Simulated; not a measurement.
Consider GdBi, space group Fm-3m.

```yaml
crystal:
  lattice:
    - [0.00000, 3.19415, 3.19415]
    - [6.38830, 0.00000, 6.38830]
    - [6.38830, 3.19415, 3.19415]
  atoms:
    - { symbol: Gd, position: [0.00000, 0.00000, 0.00000] }
    - { symbol: Gd, position: [0.00000, 0.50000, 0.00000] }
    - { symbol: Bi, position: [0.50000, 0.00000, 0.50000] }
    - { symbol: Bi, position: [0.50000, 0.50000, 0.50000] }
```

Computed with an electronic-structure code: PBEsol with U = 6 eV on Gd f; plane-wave spin-polarised DFT, collinear, default PAW files, self-consistent single point. Settings: cutoff 420 eV, 12×6×12 k-mesh, Fermi-Dirac occupations, smearing width 0.1 eV, search for lower states off, initial order antiferro q=(0,1/2,1/2) +-, supercell matrix ([1, 0, 0], [0, 2, 0], [0, 1, 1]), start orbitals atoms, PAW set soft 2, starting moments 7 -7 0 0 μB. Functional: PBEsol with U = 6 eV on Gd f. The cell is a computed entry of a database, at its computed volume; whether it is the phase that this substance takes at low temperature was not checked, so the results belong to this structure alone. The program's own search for lower states was off in the run that this rests on. The 4f shell is half filled, so it carries no orbital moment to first order.

Question: What does the calculation give for the site moment?

By Hund's rule a half-filled 4f shell holds seven parallel spins, so Gd carries about 7 μB. Opposed moments of equal size cancel, so the cell has no net moment. Symmetry leaves 2 kinds of site among the 4 atoms, and equivalent atoms carry values of equal size. Of the site moment by atom, the largest in size is 7.10 μB, on Gd1.

Site moment by atom:

```csv
atom,site moment (μB)
Gd1,7.10
Gd2,-7.10
Bi3,0.03
Bi4,-0.03
```

The run (SCF, PBEsol+U, spin-polarised, GdBi, 4 atoms, k-mesh 12×6×12, cutoff 420 eV) took 15 s on 4 threads of Arm Neoverse V1, shared host.

[Logs and program files are shortened in this print: banners, set-up blocks, solver, clock and traceback lines can be left out without a mark of their own.]

[Logs are printed without paths, hosts, clocks, repeated set-up lines and the standing remarks that a program may print on its own settings, such as how far it seeks lower states.]

[Hosts, paths, dates, database ids (printed as entryN), source tags and the programs' standing remarks are cut or masked in the printed files.]

[Where a cell is said to come from a database of computed structures, the database is the Materials Project.]
